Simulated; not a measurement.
# H_i (8-fold void) in SiO2 (P3_121): charge-transition levels and formation energies

Charge states of H_i (8-fold void) in SiO2 (P3_121), set against the band edges. Model: a cell of 72 host atoms with 1 H put in.

Method: place-levels on r2SCAN runs: charge-transition levels and formation energies with image-charge correction and potential alignment at the atomic sites.

## 1. Starting point

The cell holds 73 atoms: 24 Si, 48 O and 1 H. Cell: a = 9.842 Å, b = 9.842 Å, c = 10.833 Å, α = 90.0°, β = 90.0°, γ = 120.0°. It derives from SiO2 (space group P3_121). Nearest the centre at fractional (1.000, 0.173, 0.083): H73 at 0.00 Å, O54 at 2.26 Å, O6 at 2.26 Å, O59 at 2.27 Å, O7 at 2.27 Å, O13 at 2.39 Å, O44 at 2.39 Å, Si1 at 2.47 Å.

Screening for the image-charge correction: ε∞ = (2.49, 2.49, 2.52), ε0 = (4.62, 4.62, 4.85), from a response run on this crystal (DFPT, PBEsol) at that run's own cell.

The cell's shortest repeat is 9.8 Å.

## 2. Charge states

Levels follow from differences of total energies between charge states, each relaxed by itself.

Each atom starts 0.05 Å or so off its site in a random direction: a symmetric start keeps its symmetry, and would miss off-centre moves and Jahn–Teller distortions. Forces are taken at one point at (¼, ¼, ¼). The cell holds 1 electron more than the neutral one, with a uniform background that keeps it neutral on the whole.

The sampling was tested on the host first: at the k-points planned (1x1x1 shifted 0.25 0.25 0.25) its energy lies 0.000 eV an atom from the dense-mesh value, under the bound of 0.02 eV set for this test; that bounds the host's error, not the defect's.

One state's input; the others differ in charge, spin, start and seed, and in occupations where the table says so.

The input, qm1.relax/input.yaml:

```yaml
crystal:
  lattice:
    - [9.84193665, 0.0, 0.0]
    - [-4.92096833, 8.52336716, 0.0]
    - [0.0, 0.0, 10.83277953]
  atoms:
    - { symbol: Si, position: [0.26550371, 0.26550371, 0.0] }
    - { symbol: Si, position: [0.0, 0.23449629, 0.33333333] }
    - { symbol: Si, position: [0.23449629, 0.0, 0.16666667] }
    - { symbol: O, position: [0.13450311, 0.20661616, 0.39230571] }
    - { symbol: O, position: [0.29338384, 0.42788695, 0.05897237] }
    - { symbol: O, position: [0.07211305, 0.36549689, 0.22563904] }
    - { symbol: O, position: [0.20661616, 0.13450311, 0.10769429] }
[... 3 atom lines left out ...]
    - { symbol: Si, position: [0.0, 0.23449629, 0.83333333] }
[... 1 atom line left out ...]
    - { symbol: O, position: [0.13450311, 0.20661616, 0.89230571] }
[... 7 atom lines left out ...]
    - { symbol: Si, position: [0.23449629, 0.5, 0.16666667] }
[... 15 atom lines left out ...]
    - { symbol: Si, position: [0.76550371, 0.26550371, 0.0] }
[... 1 atom line left out ...]
    - { symbol: Si, position: [0.73449629, 0.0, 0.16666667] }
[... 3 atom lines left out ...]
    - { symbol: O, position: [0.70661616, 0.13450311, 0.10769429] }
    - { symbol: O, position: [0.86549689, 0.07211305, 0.27436096] }
[... 8 atom lines left out ...]
    - { symbol: O, position: [0.86549689, 0.07211305, 0.77436096] }
    - { symbol: O, position: [0.92788695, 0.29338384, 0.94102763] }
    - { symbol: Si, position: [0.76550371, 0.76550371, 0.0] }
[... 3 atom lines left out ...]
    - { symbol: O, position: [0.79338384, 0.92788695, 0.05897237] }
[... 12 atom lines left out ...]
    - { symbol: O, position: [0.92788695, 0.79338384, 0.94102763] }
    - { symbol: H, position: [1.0, 0.173454, 0.083333] }
  host:
    repeats: [2, 2, 2]
    atoms:
      - { symbol: Si, position: [0.53100741, 0.53100741, 0.0] }
      - { symbol: Si, position: [0.0, 0.46899259, 0.66666667] }
      # ... 7 more atoms of the perfect host
total_charge: -1
basis:
  ecutwfc: 500
  xc_grid: 2
hamiltonian:
  xc: r2scan
kpoints:
  mp_grid: { grid: [1, 1, 1], shift: [0.25, 0.25, 0.25] }
scf:
  occupations: { method: fixed }
  max_iter: 80
output:
  forces: true
  charged_corrections:
    epsilon: [2.49, 2.49, 2.52]
    static_epsilon: [4.62, 4.62, 4.85]
    defect_position: [1.0, 0.173454, 0.083333]
relax:
  f_tol: 0.02
  max_steps: 80
  random_displacement: { amplitude: 0.05, seed: 4831 }
checkpoint:
  write: "../qm1.relax.run"
  compress: false
  write_wavefunctions: true
  write_every: 100000
```

Run with:

```sh
$ dft run input.yaml --threads 4 --pin off --max-ram 7536MiB --backend cpu --events-out ev --progress --plain --runs-dir out
```

The relaxed structure is kept and the sampling changed to a 2×2×2 shifted mesh.

The run of this state that the levels use, under r2SCAN:

The input, qm1.point/input.yaml:

```yaml
crystal:
  checkpoint: "../qm1.relax.run"
  host: checkpoint
total_charge: -1
basis:
  ecutwfc: 500
  xc_grid: 2
hamiltonian:
  xc: r2scan
kpoints:
  mp_grid: { grid: [2, 2, 2], shift: [0.5, 0.5, 0.5] }
scf:
  occupations: { method: fermi_dirac, width: 0.01 }
  max_iter: 80
output:
  forces: true
  eigenvalues: true
  charged_corrections:
    epsilon: [2.49, 2.49, 2.52]
    static_epsilon: [4.62, 4.62, 4.85]
    defect_position: [1.0, 0.173454, 0.083333]
  eigenstates: { localisation: true }
  populations: true
  band_densities: [{ bands: [v1, v1] }, { bands: [c1, c1] }]
  write_density: true
  write_potential: true
  volumetric_format: npy
  elf: true
checkpoint:
  read: "../qm1.relax.run"
  write: "../qm1.point.run"
  compress: false
  write_wavefunctions: false
  write_every: 100000
```

Relaxations under r2SCAN at one point at (¼, ¼, ¼); times on 4 threads of Arm Neoverse V2, shared host:

| charge | moment (μB) | occupations | outcome | steps | largest displacement against the far atoms (Å) | time |
| --- | --- | --- | --- | --- | --- | --- |
| −1 | 0 | fixed | converged | 16 | 0.59 | 3.6 min |
| 0 | 1 | fixed | converged | 6 | 0.09 | 3.6 min |
| +1 | 0 | fixed | converged | 15 | 1.53 | 3.5 min |

Single points under r2SCAN at a 2×2×2 shifted mesh; times on 4 threads of Arm Neoverse V2, shared host:

```
charge  moment (μB)  occupations    outcome     time
    −1            0  fermi-dirac  converged     92 s
     0            1  fermi-dirac  converged  3.3 min
    +1            0  fermi-dirac  converged     91 s
```

Distances (Å) from H73 to the nearest atoms after relaxation with r2SCAN:

| charge | moment (μB) | 1. | 2. | 3. | 4. | 5. | 6. |
| --- | --- | --- | --- | --- | --- | --- | --- |
| −1 | 0 | Si 1.52 | O 2.20 | O 2.23 | O 2.32 | O 2.51 | O 2.52 |
| 0 | 1 | O 2.31 | O 2.31 | O 2.38 | O 2.38 | O 2.41 | O 2.41 |
| +1 | 0 | O 0.99 | O 2.02 | Si 2.24 | Si 2.34 | O 2.58 | Si 2.63 |

## 3. place-levels, r2SCAN

A charged cell interacts with its images and the background, and its potential has another zero than the host's. place-levels removes the first by a point-charge model, screened by the static dielectric constant since the ions have relaxed around the charge, and the second by comparing potentials at atoms far from the defect.

The host is a run of the defect-free crystal in the same cutoffs, grids and k-points, so that basis and sampling errors cancel in part in the differences. The host is run in a cell of 9 atoms on a matching mesh. Its band edges are searched through the zone by a band path, so the gap is smaller than, or equal to, that on the mesh. Chemical potentials are energies per atom of H (H2 molecule), run with the same functional and cutoff.

The input, levels.point.yaml:

```yaml
host:
  run: host.point.run
states: [qm1.point.run, q0_M1.point.run, qp1.point.run]
geometry_from:
  qm1.point.run: qm1.relax.run
  q0_M1.point.run: q0_M1.relax.run
  qp1.point.run: qp1.relax.run
  host.point.run: host.relax.run
chemical_potentials:
  H:
    energy: -15.945667
    dataset: "<sha256 of the dataset>"
epsilon: [2.49, 2.49, 2.52]
static_epsilon: [4.62, 4.62, 4.85]
vertical:
  - { from: qm1.point.run, to: qm1.point_neutral.run }
  - { from: qp1.point.run, to: qp1.point_neutral.run }
```

Run with:

```sh
$ dft place-levels levels.point.yaml -- --threads 4 --pin off --max-ram 7536MiB
```

Numbers of over 12 decimals in the logs are rounded to 6 here.

The log of the run:

```text
[... repeated set-up lines and file paths are left out, and long positions are rounded to six places ...]
(+1/0) 4.385 eV above the valence edge, 2.213 eV under the conduction edge; not on the lower envelope
(0/-1) 3.835 eV above the valence edge, 2.763 eV under the conduction edge; not on the lower envelope
(+1/-1) 4.110 eV above the valence edge, 2.488 eV under the conduction edge: charges between them are lowest nowhere
formation energy of charge +1: -1.743 eV with the Fermi level at the valence edge
formation energy of charge 0: +2.642 eV with the Fermi level at the valence edge
formation energy of charge -1: +6.478 eV with the Fermi level at the valence edge
vertical -1 to 0: no energy, since no alignment is typed
  the change from vertical[0].from (qm1.point.run) to vertical[0].to (qm1.point_neutral.run): by its potential at epsilon [2.49, 2.49, 2.52] it stands at 0.148 0.227 0.047, with an rms radius of about 1.4 Å (0.8 0.6 1.0 Å across the planes of the cell's [...]
vertical +1 to 0: no energy, since no alignment is typed
  the change from vertical[1].from (qp1.point.run) to vertical[1].to (qp1.point_neutral.run): by its potential at epsilon [2.49, 2.49, 2.52] it stands at 0.982 0.281 0.990, with an rms radius of about 4.3 Å (2.5 2.0 2.8 Å across the planes of the cell's [...]
  edges by r2scan, gap 6.598 eV; the host is sampled to repeats of 19.68 Å
  the defect's cells are sampled to repeats of 19.68 Å, like sampling
  charge +1: -42742.0516 eV with its correction of +0.441 eV, at epsilon [4.62, 4.62, 4.85], aligned at sites: -0.0086 eV, mean over 40 atomic sites at or beyond 4.92 Å from the defect at [1.0000, 0.1735, 0.0833], with -0.000456 for the charge's moments and [...]
  charge 0: +0.000 eV for its dipole among its images, +0.000 omitted
  charge -1: -42729.7497 eV with its correction of +0.362 eV, at epsilon [4.62, 4.62, 4.85], aligned at sites: +0.0879 eV, mean over 40 atomic sites at or beyond 4.92 Å from the defect at [1.0000, 0.1735, 0.0833], with +0.013299 for the charge's moments and [...]
  of states[2] (qp1.point.run): it parts from the run at its places by a charge that spreads by about 2.5 Å along one vector (1.5 Å or more is wide), by its potential at epsilon [2.49, 2.49, 2.52], taken for that of held ions (one typed too small widens it), [...]
  of states[1] (q0_M1.point.run): its displacements don't fall off away from the defect: farther atoms stand 0.03 Å off the host's places. [...]
  of states[0] (qm1.point.run): its alignment with the host at atomic sites is doubtful: the mean over the far sites moves by -0.0701 eV from their farther parts to their nearer, more than 0.05 eV. [...]
  of vertical[0].from (qm1.point.run): its displacements don't fall off away from the defect: farther atoms stand 0.09 Å off the host's places. [...]
  of vertical[0].to (qm1.point_neutral.run): its displacements don't fall off away from the defect: farther atoms stand 0.09 Å off the host's places. [...]
  of vertical[1].from (qp1.point.run): its displacements don't fall off away from the defect: farther atoms stand 0.07 Å off the host's places. [...]
  of vertical[1].to (qp1.point_neutral.run): its displacements don't fall off away from the defect: farther atoms stand 0.07 Å off the host's places. [...]
```

Wall time 0.29 s (4 threads of Arm Neoverse V2, shared host).

Under r2SCAN the gap is 6.60 eV, (+1/0) 4.38, (0/−1) 3.84 eV; the steps are inverted, so the lowest state changes at (+1/−1) 4.11 eV.

Levels between the charges placed, in eV above the valence top:

|  | gap (eV) | (+1/0) | (0/−1) |
| --- | --- | --- | --- |
| r2SCAN | 6.60 | 4.38 | 3.84 |

Corrections by state:

| charge | moment (μB) | image terms and alignment (eV) | band filling (eV) | ε used | over the lowest of its charge, as the program ranks them, band filling apart (eV) |
| --- | --- | --- | --- | --- | --- |
| +1 | 0.0 | 0.441 | - | principal values (4.62, 4.62, 4.85) | 0.000 |
| 0 | 1.0 | 0.000 | - | - | 0.000 |
| −1 | 0.0 | 0.362 | - | principal values (4.62, 4.62, 4.85) | 0.000 |

The charged structures listed were also run neutral, and place-levels reads from each pair, by the potential or the spins, how wide the charge is by which they differ; that can be the carrier of either run.

| charge | rms radius (Å) | spread where it is widest against the cell (Å) | wide from (Å) | reading |
| --- | --- | --- | --- | --- |
| +1 | 4.3 | 2.49 | 1.48 | wide |
| −1 | 1.4 | 0.79 | 1.48 | narrow |

The neutral runs of these pairs need not share the spin of the lowest neutral state, and very wide values only mean spread over the cell.

From the program's caveats on the states, each cut to its opening words:

- charge +1: it parts from the run at its places by a charge that spreads by about 2.5 Å along one vector (1.5 Å or more is wide), by its potential at epsilon [2.49, 2.49, [...]
- charge +1: its displacements don't fall off away from the defect: farther atoms stand 0.07 Å off the host's places
- charge 0 (1 μB): its displacements don't fall off away from the defect: farther atoms stand 0.03 Å off the host's places
- charge 0 (1 μB): flagged: stability check not made
- charge −1: its alignment with the host at atomic sites is doubtful: the mean over the far sites moves by -0.0701 eV from their farther parts to their nearer, more than [...]
- charge −1: its displacements don't fall off away from the defect: farther atoms stand 0.09 Å off the host's places

Chemical potentials of the elements' reference phases, run alike. Formation energy by charge state (elemental references; gap 6.60 eV):

```
charge  at valence top (eV)  at conduction bottom (eV)  correction included (eV)
    +1                -1.74                       4.86                      0.44
     0                 2.64                       2.64                      0.00
    −1                 6.48                      -0.12                      0.36
```

```csv
Fermi level (eV),lowest formation energy (eV)
0.00,-1.74
0.60,-1.14
1.20,-0.54
1.80,0.06
2.40,0.65
3.00,1.25
3.60,1.86
4.20,2.28
4.80,1.68
5.40,1.08
6.00,0.48
6.60,-0.12
```

## 4. Effect of the sampling

The relaxations' own energies give the levels at their sampling, for comparison.

The input, levels.relax_mesh.yaml:

```yaml
host:
  run: host.relax.run
states: [qm1.relax.run, q0_M1.relax.run, qp1.relax.run]
chemical_potentials:
  H:
    energy: -15.945667
    dataset: "<sha256 of the dataset>"
```

Run with:

```sh
$ dft place-levels levels.relax_mesh.yaml -- --threads 4 --pin off --max-ram 7536MiB
```

The log of the run:

```text
[...]
formation energy of charge +1: -1.744 eV with the Fermi level at the valence edge
formation energy of charge 0: +2.644 eV with the Fermi level at the valence edge
formation energy of charge -1: +6.480 eV with the Fermi level at the valence edge
  edges by r2scan, gap 6.598 eV; the host is sampled to repeats of 14.64 Å
[... the lines on each state left out ...]
```

Wall time 0.1 s (4 threads).

Levels between neighbouring charges, in eV above the valence top:

```csv
,gap (eV),(+1/0),(0/−1)
"one point at (¼, ¼, ¼)",6.60,4.39,3.84
a 2×2×2 shifted mesh,6.60,4.38,3.84
```

Going from one point at (¼, ¼, ¼) to a 2×2×2 shifted mesh moves the levels that carry no band-filling term by up to 0.00 eV and formation energies against the elements by up to 0.00 eV.

## 5. place-levels, PBEsol

PBEsol on the same structure is run to see how far the result rests on the functional, though not on the errors that semilocal functionals share; the sampling changes too, to one point at (¼, ¼, ¼), so differences hold both changes.

The input, qm1.pbesol/input.yaml:

```yaml
crystal:
  checkpoint: "../qm1.relax.run"
  host: checkpoint
total_charge: -1
basis:
  ecutwfc: 420
  xc_grid: 2
hamiltonian:
  xc: pbesol
kpoints:
  mp_grid: { grid: [1, 1, 1], shift: [0.25, 0.25, 0.25] }
scf:
  occupations: { method: fermi_dirac, width: 0.01 }
  max_iter: 80
output:
  forces: true
  eigenvalues: true
  charged_corrections:
    epsilon: [2.49, 2.49, 2.52]
    static_epsilon: [4.62, 4.62, 4.85]
    defect_position: [1.0, 0.173454, 0.083333]
checkpoint:
  write: "../qm1.pbesol.run"
  compress: false
  write_wavefunctions: false
  write_every: 100000
```

The job ended after 15 s (4 threads; peak memory 1.5 GiB).

The input, levels.pbesol.yaml:

```yaml
host:
  run: host.pbesol.run
  levels_from: { run: edges.pbesol.run }
states: [qm1.pbesol.run, q0_M1.pbesol.run, qp1.pbesol.run]
geometry_from:
  qm1.pbesol.run: qm1.relax.run
  q0_M1.pbesol.run: q0_M1.relax.run
  qp1.pbesol.run: qp1.relax.run
  host.pbesol.run: host.relax.run
chemical_potentials:
  H:
    energy: -15.609288
    dataset: "<sha256 of the dataset>"
```

Run with:

```sh
$ dft place-levels levels.pbesol.yaml -- --threads 4 --pin off --max-ram 7536MiB
```

The log of the run:

```text
[...]
formation energy of charge +1: -1.674 eV with the Fermi level at the valence edge
formation energy of charge 0: +2.593 eV with the Fermi level at the valence edge
formation energy of charge -1: +5.910 eV with the Fermi level at the valence edge
  edges by pbesol of host.levels_from (edges.pbesol.run), its mesh sampled to repeats of 27.08 Å (the valence edge +0.052 eV and the conduction edge -0.817 eV from those of the host's own run), gap 5.824 eV; the host is sampled to repeats of 14.64 Å
[... the lines on each state left out ...]
```

Run time: 0.18 s. Hardware: 4 threads.

Under PBEsol the gap is 5.82 eV, (+1/0) 4.27, (0/−1) 3.32 eV; the steps are inverted, so the lowest state changes at (+1/−1) 3.79 eV.

## 6. The ladder

Levels between neighbouring charges, in eV above each run's own valence top:

```
                                        gap (eV)  (+1/0)  (0/−1)  CPU time a state at this stage (restarts are quicker than cold starts)
            r2SCAN, 2×2×2 shifted mesh      6.60    4.38    3.84                                                                 8.1 min
PBEsol on r2SCAN structures, (¼, ¼, ¼)      5.82    4.27    3.32                                                                    84 s
```

## 7. Summary of results

| Quantity | Value |
| --- | --- |
| gap of the host | 6.60 eV (r2SCAN) |
| level (plus 1/0) | 4.38 eV above the valence top, not a change between lowest states |
| level (0/minus 1) | 3.84 eV above the valence top, not a change between lowest states |
| level (plus 1/minus 1) | 4.11 eV above the valence top |
| lowest of the charges placed, just above the valence top (0.02 eV) | +1 |
| lowest of the charges placed, just below the conduction bottom (0.02 eV) | −1 |
| lowest formation energy at mid-gap of the charges run, elemental references | 1.56 eV |

Of the charges placed (−1, 0 and +1), the lowest changes at 4.11 eV (+1/−1) above the valence top, in a gap of 6.60 eV. (+1/−1) passes over charge 0, which lies 0.27 eV above the two there; a lower structure or spin state of it, if missed, would change that. Charges above +1 and below −1 were not placed, so these runs say nothing of levels that involve them. States placed: +1 at 0 μB; 0 at 1 μB; −1 at 0 μB. Other spin states or structures, where not listed, weren't placed. At charge +1 the atom put in ends up to 1.5 Å from its starting place, so the name tells the start alone and the levels can join different sites. H is taken at its element; compounds, which aren't counted here, bound the chemical potentials and would shift these formation energies. Going from one point at (¼, ¼, ¼) to a 2×2×2 shifted mesh moves the levels that carry no band-filling term by up to 0.00 eV and formation energies against the elements by up to 0.00 eV. The program doubts the alignment of potentials for at least one state, a sign that the cell is small. What this leaves open: r2SCAN makes the gap too small and tends to spread out bound carriers; where a gas molecule sets a chemical potential or the host's formation energy, its binding is uncorrected.

[Logs are printed without paths, hosts, clocks, repeated set-up lines and the standing remarks that a program may print on its own settings, such as how far it seeks lower states.]

[Hosts, paths, dates, database ids (printed as entryN), source tags and the programs' standing remarks are cut or masked in the printed files.]

[Where a table of states has a column of steps, it counts the stored structures, which are thinned; the runs took as many ionic steps or more.]

[A defect's name tells the site on which it was built; relaxed atoms can leave that site.]

[For some hosts the program warned that the k-mesh of the response run may be too coarse for force constants and the static dielectric constant; such warnings are not shown here.]
